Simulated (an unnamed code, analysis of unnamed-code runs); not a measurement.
## Where O_i (6-fold void) puts its levels in the gap of Na2MoO4 (Fd-3m)

Charge states of O_i (6-fold void) in Na2MoO4 (Fd-3m), set against the band edges. Model: a cell of 56 host atoms with 1 O put in.

Calculated with the unnamed code; place-levels on PBEsol runs: charge-transition levels and formation energies with image-charge correction and potential alignment at the atomic sites; PAW set soft_1.

### Step 1. Starting point

The cell holds 57 atoms: 16 Na, 8 Mo and 33 O. Cell: a = 9.086 Å, b = 9.086 Å, c = 9.086 Å, α = 90.0°, β = 90.0°, γ = 90.0°. It derives from Na2MoO4 (space group Fd-3m). Nearest the centre at fractional (0.397, 0.625, 0.353): O57 at 0.00 Å, O36 at 1.98 Å, O54 at 1.98 Å, Mo20 at 1.99 Å, Mo22 at 1.99 Å, O49 at 2.19 Å, O26 at 2.19 Å, O30 at 2.37 Å.

Known beforehand: the electronic dielectric constant, 2.94, and the static one, 6.43, from a response run on this crystal (DFPT, PBEsol) at that run's own cell.

The cell's shortest repeat is 9.1 Å.

### Step 2. Charge states

Levels follow from differences of total energies between charge states, each relaxed by itself.

Random displacements of about 0.05 Å break the site symmetry at the start, so that the relaxation can reach a distorted minimum if there is one. Forces are taken at the zone centre alone. The cell holds 1 electron fewer than the neutral one, with a uniform background that keeps it neutral on the whole. The electron count is odd, so at least one spin is unpaired; this run locks the moment at 1 μB.

The sampling was tested on the host first: at the k-points planned (1x1x1 Gamma-centred) its energy lies 0.003 eV an atom from the dense-mesh value, under the bound of 0.02 eV set for this test; that bounds the host's error, not the defect's.

One state's input; the others differ in charge, spin, start and seed, and in occupations where the table says so.

Contents of qp1_M1.relax_smeared/input.yaml:

```yaml
crystal:
  lattice:
    - [9.08595436, 0.0, 0.0]
    - [0.0, 9.08595436, 0.0]
    - [0.0, 0.0, 9.08595436]
  atoms:
    - { symbol: Na, position: [0.125, 0.125, 0.125] }
    - { symbol: Na, position: [0.125, 0.625, 0.625] }
[... 1 atom line left out ...]
    - { symbol: Na, position: [0.625, 0.625, 0.125] }
    - { symbol: Na, position: [0.125, 0.375, 0.375] }
[... 2 atom lines left out ...]
    - { symbol: Na, position: [0.625, 0.875, 0.375] }
    - { symbol: Na, position: [0.375, 0.375, 0.125] }
    - { symbol: Na, position: [0.375, 0.875, 0.625] }
[... 9 atom lines left out ...]
    - { symbol: Mo, position: [0.5, 0.5, 0.5] }
[... 1 atom line left out ...]
    - { symbol: Mo, position: [0.25, 0.75, 0.25] }
[... 3 atom lines left out ...]
    - { symbol: O, position: [0.36275191, 0.86275191, 0.36275191] }
[... 3 atom lines left out ...]
    - { symbol: O, position: [0.38724809, 0.61275191, 0.61275191] }
[... 5 atom lines left out ...]
    - { symbol: O, position: [0.61275191, 0.61275191, 0.38724809] }
    - { symbol: O, position: [0.11275191, 0.38724809, 0.11275191] }
[... 1 atom line left out ...]
    - { symbol: O, position: [0.61275191, 0.38724809, 0.61275191] }
    - { symbol: O, position: [0.61275191, 0.88724809, 0.11275191] }
[... 1 atom line left out ...]
    - { symbol: O, position: [0.13724809, 0.63724809, 0.36275191] }
[... 3 atom lines left out ...]
    - { symbol: O, position: [0.13724809, 0.86275191, 0.13724809] }
    - { symbol: O, position: [0.63724809, 0.36275191, 0.13724809] }
[... 1 atom line left out ...]
    - { symbol: O, position: [0.38724809, 0.38724809, 0.38724809] }
[... 4 atom lines left out ...]
    - { symbol: O, position: [0.36275191, 0.63724809, 0.13724809] }
[... 2 atom lines left out ...]
    - { symbol: O, position: [0.397476, 0.625, 0.352524] }
  host:
    repeats: [1, 1, 1]
    atoms:
      - { symbol: Na, position: [0.125, 0.125, 0.125] }
      - { symbol: Na, position: [0.125, 0.625, 0.625] }
      # ... 54 more atoms of the perfect host
total_charge: 1
basis:
  ecutwfc: 420
  xc_grid: 2
hamiltonian:
  xc: pbesol
  pseudopotentials: { kind: paw, paw: { folder: soft_1 }, xc_functional: pbe }
kpoints:
  mp_grid: { grid: [1, 1, 1] }
magnetization:
  spin_polarized: true
  initial_magnetization: 1
  spin_locking: { lock_magnetization: hard }
scf:
  occupations: { method: fermi_dirac, width: 0.01 }
  max_iter: 80
output:
  forces: true
  charged_corrections:
    epsilon: 2.94
    static_epsilon: 6.43
    defect_position: [0.397476, 0.625, 0.352524]
relax:
  f_tol: 0.01
  max_steps: 80
  random_displacement: { amplitude: 0.05, seed: 7893 }
checkpoint:
  write: "../qp1_M1.relax_smeared.run"
  compress: false
  write_wavefunctions: true
  write_every: 100000
```

Run with:

```bash
$ dft run input.yaml --threads 4 --pin off --max-ram 11304MiB --backend cpu --events-out ev --progress --plain --runs-dir out
```

The run of this state that the levels use, under PBEsol:

Contents of qp1_M1.point/input.yaml:

```yaml
crystal:
  checkpoint: "../qp1_M1.relax_smeared.run"
  host: checkpoint
total_charge: 1
basis:
  ecutwfc: 420
  xc_grid: 2
hamiltonian:
  xc: pbesol
  pseudopotentials: { kind: paw, paw: { folder: soft_1 }, xc_functional: pbe }
kpoints:
  mp_grid: { grid: [1, 1, 1] }
magnetization:
  spin_polarized: true
  initial_magnetization: 1
  spin_locking: { lock_magnetization: hard }
scf:
  occupations: { method: fermi_dirac, width: 0.01 }
  max_iter: 80
output:
  forces: true
  eigenvalues: true
  charged_corrections:
    epsilon: 2.94
    static_epsilon: 6.43
    defect_position: [0.397476, 0.625, 0.352524]
  eigenstates: { localisation: true }
  populations: true
  efg: {}
checkpoint:
  read: "../qp1_M1.relax_smeared.run"
  write: "../qp1_M1.point.run"
  compress: false
  write_wavefunctions: false
  write_every: 100000
```

Relaxations under PBEsol at the zone centre alone; times on 4 threads of Arm Neoverse V1, shared host:

```
charge  moment (μB)  occupations    outcome  steps  largest displacement against the far atoms (Å)     time
     0            0  fermi-dirac  converged     16                                            1.38     80 s
     0            2  fermi-dirac  converged     16                                            0.80  2.6 min
    +1            1  fermi-dirac  converged     19                                            1.44  3.4 min
```

Single points under PBEsol at the zone centre alone; times on 4 threads of Arm Neoverse V1, shared host:

```
charge  moment (μB)  occupations    outcome   time
     0            0  fermi-dirac  converged  4.2 s
     0            2  fermi-dirac  converged   15 s
    +1            1  fermi-dirac  converged   14 s
```

Distances (Å) from O57 to the nearest atoms after relaxation with PBEsol:

```
charge  moment (μB)      1.       2.       3.       4.      5.       6.
     0            0  O 1.49  Mo 1.96  Na 2.25  Na 2.49  O 2.53   O 2.70
     0            2  O 2.05  Mo 2.20  Mo 2.20   O 2.25  O 2.25  Na 2.40
    +1            1  O 1.37  Mo 2.10  Na 2.41  Na 2.42  O 2.59   O 2.60
```

### Step 3. Placing the levels, PBEsol

A charged cell interacts with its images and the background, and its potential has another zero than the host's. place-levels removes the first by a point-charge model, screened by the static dielectric constant since the ions have relaxed around the charge, and the second by comparing potentials at atoms far from the defect.

The host is a run of the defect-free crystal in the same cutoffs, grids and k-points, so that basis and sampling errors cancel in part in the differences. Its band edges come from a run of the primitive cell that searches the zone for them. Chemical potentials are energies per atom of O (O2 molecule), run with the same functional and cutoff.

Contents of levels.point.yaml:

```yaml
host:
  run: host.point.run
  levels_from: { run: edges.point.run }
states: [q0.point.run, q0_M2.point.run, qp1_M1.point.run]
geometry_from:
  q0.point.run: q0.relax_smeared.run
  q0_M2.point.run: q0_M2.relax_smeared.run
  qp1_M1.point.run: qp1_M1.relax_smeared.run
  host.point.run: host.relax.run
chemical_potentials:
  O:
    energy: -558.291301
    dataset: <sha256 of the dataset>
epsilon: 2.94
static_epsilon: 6.43
vertical:
  - { from: qp1_M1.point.run, to: qp1_M1.point_neutral.run }
```

Run with:

```bash
$ dft place-levels levels.point.yaml -- --threads 4 --pin off --max-ram 11304MiB
```

Numbers of over 12 decimals in the logs are rounded to 6 here.

The log of the run:

```text
[... repeated set-up lines and file paths are left out, and long positions are rounded to six places ...]
(+1/0) 0.537 eV above the valence edge, 3.913 eV under the conduction edge
formation energy of charge +1: +0.703 eV with the Fermi level at the valence edge
formation energy of charge 0: +1.240 eV with the Fermi level at the valence edge
vertical +1 to 0: no energy, since no alignment is typed
  the change from vertical[0].from (qp1_M1.point.run) to vertical[0].to (qp1_M1.point_neutral.run): by its potential at epsilon 2.94 it stands at 0.345 0.656 0.186, with an rms radius of about 2.0 Å (1.1 1.1 1.3 Å across the planes of the cell's vectors); [...]
  edges by pbesol of host.levels_from (edges.point.run), its mesh sampled to repeats of 32.12 Å (the valence edge -0.006 eV and the conduction edge -0.022 eV from those of the host's own run), gap 4.450 eV; the host is sampled to repeats of 9.09 Å
  the defect's cells are sampled to repeats of 9.09 Å, like sampling
  charge +1: -81337.3877 eV with its correction of +0.463 eV, at epsilon 6.43, aligned at sites: +0.1136 eV, mean over 32 atomic sites at or beyond 4.54 Å from the defect at [0.3975, 0.6250, 0.3525], with +0.011220 for the charge's moments and without [...]
  charge 0: +0.000 eV for its dipole among its images, +0.000 omitted
  charge 0: states[1] (q0_M2.point.run) stands 1.590 eV higher, with a moment of 2.00 μB against 0.00
  of states[2] (qp1_M1.point.run): its only k-point is the zone centre, where a defect's energies can be off by tenths of an eV or more: see "From the zone centre to a mesh" in the quickstart; stability_check_not_made
  of states[0] (q0.point.run): its only k-point is the zone centre, where a defect's energies can be off by tenths of an eV or more: see "From the zone centre to a mesh" in the quickstart; [...]
  of states[1] (q0_M2.point.run): its only k-point is the zone centre, where a defect's energies can be off by tenths of an eV or more: see "From the zone centre to a mesh" in the quickstart; [...]
  of vertical[0].from (qp1_M1.point.run): its only k-point is the zone centre, where a defect's energies can be off by tenths of an eV or more: see "From the zone centre to a mesh" in the quickstart; stability_check_not_made
  of vertical[0].to (qp1_M1.point_neutral.run): its only k-point is the zone centre, where a defect's energies can be off by tenths of an eV or more: see "From the zone centre to a mesh" in the quickstart
```

Wall time 0.31 s (4 threads of Arm Neoverse V1, shared host).

Levels between the charges placed, in eV above the valence top:

```
        gap (eV)  (+1/0)
PBEsol      4.45    0.54
```

Corrections by state:

```
charge  moment (μB)  image terms and alignment (eV)  band filling (eV)  ε used  over the lowest of its charge, as the program ranks them, band filling apart (eV)
    +1          1.0                           0.463                  -    6.43                                                                              0.000
     0          0.0                           0.000                  -       -                                                                              0.000
     0          2.0                           0.000                  -       -                                                                              1.590
```

The charged structures listed were also run neutral, and place-levels reads from each pair, by the potential or the spins, how wide the charge is by which they differ; that can be the carrier of either run.

```
charge  rms radius (Å)  spread where it is widest against the cell (Å)  wide from (Å)  reading
    +1             2.0                                            1.28           1.57   narrow
```

The neutral runs of these pairs need not share the spin of the lowest neutral state, and very wide values only mean spread over the cell.

From the program's caveats on the states, each cut to its opening words:

- charge +1 (1 μB), 0, 0 (2 μB): its only k-point is the zone centre, where a defect's energies can be off by tenths of an eV or more
- charge +1 (1 μB), 0 (2 μB): flagged: stability check not made
- charge 0: its displacements don't fall off away from the defect: farther atoms stand 0.02 Å off the host's places
- charge 0 (2 μB): its displacements don't fall off away from the defect: farther atoms stand 0.013 Å off the host's places

Chemical potentials of the elements' reference phases, run alike. Formation energy by charge state (elemental references; gap 4.45 eV):

```
charge  at valence top (eV)  at conduction bottom (eV)  correction included (eV)
    +1                 0.70                       5.15                      0.46
     0                 1.24                       1.24                      0.00
```

```csv
Fermi level (eV),lowest formation energy (eV)
0.00,0.70
0.40,1.11
0.81,1.24
1.21,1.24
1.62,1.24
2.02,1.24
2.43,1.24
2.83,1.24
3.24,1.24
3.64,1.24
4.05,1.24
4.45,1.24
```

### Step 4. What came out

```
gap of the host                                                             : 4.45 eV (PBEsol)
level (plus 1/0)                                                            : 0.54 eV above the valence top
lowest of the charges placed, just above the valence top (0.02 eV)          : +1
lowest of the charges placed, just below the conduction bottom (0.02 eV)    : 0
lowest formation energy at mid-gap of the charges run, elemental references : 1.24 eV
```

In words: Of the charges placed (0 and +1), the lowest changes at 0.54 eV (+1/0) above the valence top, in a gap of 4.45 eV. Charges above +1 and below 0 were not placed, so these runs say nothing of levels that involve them. States placed: +1 at 1 μB; 0 at 0 μB and 2 μB. Other spin states or structures, where not listed, weren't placed. At charge 0 and +1 the atom put in ends up to 1.4 Å from its starting place, so the name tells the start alone and the levels can join different sites. Keep in mind: sampling at the zone centre alone can move energies of charged and open-shell states by tenths of an eV or more in cells of this size; PBEsol makes the gap too small and tends to spread out bound carriers; where a gas molecule sets a chemical potential or the host's formation energy, its binding is uncorrected.

[Logs are printed without paths, hosts, clocks, repeated set-up lines and the standing remarks that a program may print on its own settings, such as how far it seeks lower states.]

[Hosts, paths, dates, database ids (printed as entryN), source tags and the programs' standing remarks are cut or masked in the printed files.]

[Where a table of states has a column of steps, it counts the stored structures, which are thinned; the runs took as many ionic steps or more.]

[A defect's name tells the site on which it was built; relaxed atoms can leave that site.]

[For some hosts the program warned that the k-mesh of the response run may be too coarse for force constants and the static dielectric constant; such warnings are not shown here.]
